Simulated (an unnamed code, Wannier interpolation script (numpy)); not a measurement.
# LaZn: spin Hall conductivity from Wannier functions, part 2 of 2

Wanted: a Wannier model of LaZn with spin–orbit coupling and its spin Hall conductivity.

unnamed code; PBE, plane waves, spinors with spin–orbit coupling; Wannier interpolation.

So far. Step 2 (SCF on spinors): The run, held to time reversal, converged; its Fermi energy lies at 10.74 eV on this program's zero.

## (4) Interpolation on dense meshes

Level of this step: Wannier interpolation of PBE plane-wave DFT on spinors with spin-orbit coupling, PAW potentials; rigid bands, intrinsic parts (Wannier interpolation script (numpy)).

Now the model is summed over the zone. Several meshes show the convergence; the finer ones use the symmetry of the state to skip equivalent points.

A script picks the subspace from the projections, lowers the spread by a short descent, and takes spin and orbital operators from the orthonormalised projections. Pairs of states closer than 0.02 eV are damped in the spin and orbital sums (the key broadening serves the optics alone). Meshes are rounded to multiples of the Wannier mesh, and the results are averaged over the point group, which imposes its zeros and equalities. The tops of the windows are set anew from the energies on the Wannier mesh. The key l_leaves_out drops the listed p shells from the orbital operator. 

The input, berry.in:

```
seed = w
model = projections
fermi_energy = 10.74026
temperature = 300
threads = 4
electrons = 15
meshes = 20 20 20  44 44 44  68 68 68
reduce_mesh = true
outer_window = 3.49 34.90
frozen_window = 3.49 13.74
subspace_iterations = 15
spread_steps = 150
start = atomic
l_leaves_out = 2 6  # p shells of the metals
broadening = 0.2
bands_file = bands.tsv
path = 0 0 0  0 0.5 0  0.5 0.5 0  0 0 0  0.5 0.5 0.5  0 0.5 0
check_window = 1.5
```

Started as:

```sh
$ python berry.py berry.in
```

Log:

```text
Wannier interpolation of Berry-phase quantities

 bands 88, functions 50, k-points 64 (4 4 4), neighbours 6
 states in the outer window: 66 to 78; frozen: 30 to 36
 subspace: Omega_I = 48.4936 A^2 after 15 iterations; least singular value of the projections 5.27e-02; spread descent 150 steps; share on the trial orbitals 0.9942
 total spread 62.9459 A^2
   n      centre (A)                     spread (A^2)
   1    0.9423    1.7297    1.9608     2.0698
   2    2.0115    0.9303    1.7953     2.1012
   3    1.5472    1.6537    1.0636     1.9806
   4    2.0916    1.5653    2.7044     2.0013
   5    2.7224    1.6141    2.0595     1.9691
   6    1.0342    1.5280    1.7572     1.9811
[...]
sums are averaged over 96 operations of the point group (48 with time reversal)
 Fermi level of the model for 15 electrons at 300 K: 10.7834 eV (+43 meV from the typed one)

 bands on the path within 1.5 eV of the Fermi level: miss against the run's own, r.m.s. 16.5 meV, largest 75 meV (836 levels)
 model ready after 35 s

 anomalous Hall conductivity at the Fermi level (S/cm)
   mesh            T = 0: yz          zx          xy    |  T: yz          zx          xy       seconds   points summed
   20   20   20          0.0         0.0         0.0  |         0.0         0.0         0.0      13.2      8000
   44   44   44          0.0         0.0         0.0  |         0.0         0.0         0.0       6.0      3584
   68   68   68          0.0         0.0         0.0  |         0.0         0.0         0.0      17.4     10560
 mesh 20 20 20: spin Hall z:xy x:yz y:zx     446.2     446.2     446.2; orbital    2963.1    2963.1    2963.1; Nernst   0.000   0.000   0.000
 mesh 44 44 44: spin Hall z:xy x:yz y:zx     429.6     429.6     429.6; orbital    2947.2    2947.2    2947.2; Nernst   0.000   0.000   0.000
 mesh 68 68 68: spin Hall z:xy x:yz y:zx     432.3     432.3     432.3; orbital    2952.3    2952.3    2952.3; Nernst   0.000   0.000   0.000
 largest part removed by the averaging on the shifted mesh 20 20 20 (noise of model and mesh): ahc 23, shc 38, ohc 52

 at the Fermi level, T = 300 K: states below 14.999, density of states 1.965 /eV a cell
[...]
plasma energies xx yy zz (eV):    4.684    4.684    4.684
[...]
spin Hall conductivity ((hbar/e) S/cm); rows current, columns field
   x         0.0        0.0        0.0
             0.0        0.0      432.3
             0.0     -432.3        0.0
   y         0.0        0.0     -432.3
             0.0        0.0        0.0
           432.3        0.0        0.0
   z         0.0      432.3        0.0
          -432.3        0.0        0.0
             0.0        0.0        0.0
 orbital (atom-centred) Hall conductivity ((hbar/e) S/cm); rows current, columns field
   x         0.0        0.0        0.0
             0.0        0.0     2952.3
             0.0    -2952.3        0.0
   y         0.0        0.0    -2952.3
             0.0        0.0        0.0
          2952.3        0.0        0.0
   z         0.0     2952.3        0.0
         -2952.3        0.0        0.0
             0.0        0.0        0.0
[...]
done after 72 s
```

Elapsed: 72 s, on 4 threads of Arm Neoverse V1, shared host; peak memory 0.52 GiB.

Counting electrons on the dense mesh moves the Fermi energy by +43 meV from the typed one; the mesh and smearing of the self-consistent run and the miss of the model all enter. All sums of the script use the moved value.

The model follows the run's bands within 1.5 eV of the Fermi energy to 17 meV r.m.s. and 75 meV at worst, inside the 50 and 400 meV that were set as limits.

Wannier model against the run's bands. Electronic bands along the path, in eV, zero at the Fermi level of the self-consistent run; # counts the bands kept:

```
          point     #2     #3     #4     #5     #6     #7     #8    #9
              Γ  -5.99  -0.37  -0.37  -0.37  -0.37   1.67   1.67  1.67
0.47 of the way  -5.18  -0.39  -0.39  -0.18  -0.18   1.46   1.46  1.60
              X  -3.25  -2.50  -2.50   0.13   0.13   1.15   1.15  1.24
0.53 of the way  -3.78  -1.29  -1.28   0.57   0.57   0.98   0.98  1.55
              M  -4.16   0.38   0.38   0.42   0.42   0.62   0.62  1.71
0.47 of the way  -4.29  -0.85  -0.85   0.42   0.43   1.03   1.03  1.56
              Γ  -5.99  -0.37  -0.37  -0.37  -0.37   1.67   1.67  1.67
0.47 of the way  -4.17  -0.11  -0.10  -0.04  -0.03   0.76   0.76  1.36
              R  -2.06  -2.05  -2.05  -2.05  -2.05  -1.54  -1.54  1.83
0.53 of the way  -3.61  -1.04  -1.04  -0.72  -0.72   1.38   1.38  1.61
              X  -3.25  -2.50  -2.50   0.13   0.13   1.15   1.15  1.24
```

The same for DFT:

```csv
point,#2,#3,#4,#5,#6,#7,#8,#9
Γ,-5.99,-0.37,-0.37,-0.37,-0.37,1.67,1.67,1.67
X,-3.25,-2.50,-2.50,0.13,0.13,1.15,1.15,1.24
M,-4.16,0.38,0.38,0.42,0.42,0.62,0.62,1.71
Γ,-5.99,-0.37,-0.37,-0.37,-0.37,1.67,1.67,1.67
R,-2.06,-2.05,-2.05,-2.05,-2.05,-1.54,-1.54,1.83
X,-3.25,-2.50,-2.50,0.13,0.13,1.15,1.15,1.24
```

On the meshes from coarse to fine the spin Hall component z:xy at 300 K reads 446, 430 and 432 (hbar/e) S/cm. The last step changes it by under 1 %, so at the Fermi energy the sum has settled for this model.

T = 300 K, mesh [68, 68, 68]. Table of spin Hall conductivity, z:xy = x:yz = y:zx by shift of the Fermi energy, zero at the neutral filling:

```csv
shift of the Fermi energy (eV),"spin Hall conductivity, z:xy = x:yz = y:zx ((hbar/e) S/cm)"
-1.50,12
-1.40,16.1
-1.30,22.7
-1.20,33.1
-1.10,69.7
-1.00,183
-0.90,243
-0.80,262
-0.65,282
-0.55,301
-0.45,322
-0.35,361
-0.25,423
-0.15,445
-0.05,468
0.00,432
0.05,347
0.15,140
0.25,74.3
0.35,11.9
0.45,-19.2
0.55,-88.5
0.65,-130
0.80,-64.8
0.90,-66
1.00,-134
1.10,-337
1.20,-139
1.30,148
1.40,307
1.50,390
```

Lorentzian half width 0.2 eV; sound only where both levels lie in the frozen window. Table of interband conductivity, Re xx = Re yy = Re zz by photon energy:

photon energy (eV), interband conductivity, Re xx = Re yy = Re zz (S/cm) and a bar from the least value:
```
   0.0000       1754 
   0.2500       2074 ###
   0.5000       2560 ######
   0.7500       3310 #############
   1.0000       4424 #####################
   1.2500       5260 ############################
   1.5000       5443 ##############################
   1.7500       5485 ##############################
   2.0000       5466 ##############################
   2.2500       4487 ######################
   2.5000       3584 ###############
   2.7500       3304 ############
   3.0000       3313 #############
   3.2500       3331 #############
   3.5000       3301 ############
   3.7500       3418 #############
   4.0000       3748 ################
   4.2500       4111 ###################
   4.5000       4164 ###################
   4.7500       3876 #################
   5.0000       3703 ################
   5.2500       3730 ################
   5.5000       3798 ################
   5.7500       3512 ##############
   6.0000       3160 ###########
```

## (5) A check by hand

The volume an atom is 26.37 Å³, and its cube root, d = 2.98 Å, serves as a length scale. One conductance quantum over that length gives (e²/h)/d = 3.874×10⁻⁵ S / 2.98×10⁻⁸ cm = 1300 S/cm. The computed 432 (ħ/e) × S/cm is 0.33 of that. For a sample with a resistivity of 50 μΩ cm (σ = 2×10⁴ S/cm, a value assumed for the example) the spin Hall angle, θ = (2e/ħ) σ_s/σ, would be 2 × 432/20000 = 4.3 %; authors who leave out the factor 2 quote half of that.

## (6) Summary of results

```yaml
spin_hall_conductivity_z_xy_spin_current_field_at_300_k: 432 (hbar/e) S/cm
wannier_functions: 50, miss along the path 17 meV r.m.s. near the Fermi energy
```

**Reading.** The spin Hall conductivity z:xy is 432 (hbar/e) S/cm, a sizeable value. Within ±1.0 eV this spin Hall component is largest in size, about 468, with the Fermi energy shifted by -0.05 eV, and it changes sign in that range; away from zero shift the mesh wasn't checked. Only the intrinsic part is computed; wherever there are carriers, scattering adds side-jump and skew parts of either sign.

[Logs and program files are shortened in this print: banners, set-up blocks, solver, clock and traceback lines can be left out without a mark of their own.]

[Logs are printed without paths, hosts, clocks, repeated set-up lines and the standing remarks that a program may print on its own settings, such as how far it seeks lower states.]

[Hosts, paths, dates, database ids (printed as entryN), source tags and the programs' standing remarks are cut or masked in the printed files.]

[Where a cell is said to come from a database of computed structures, the database is the Materials Project.]

[Lattice constants of own cells that a recipe calls measured were typed without a cited source.]
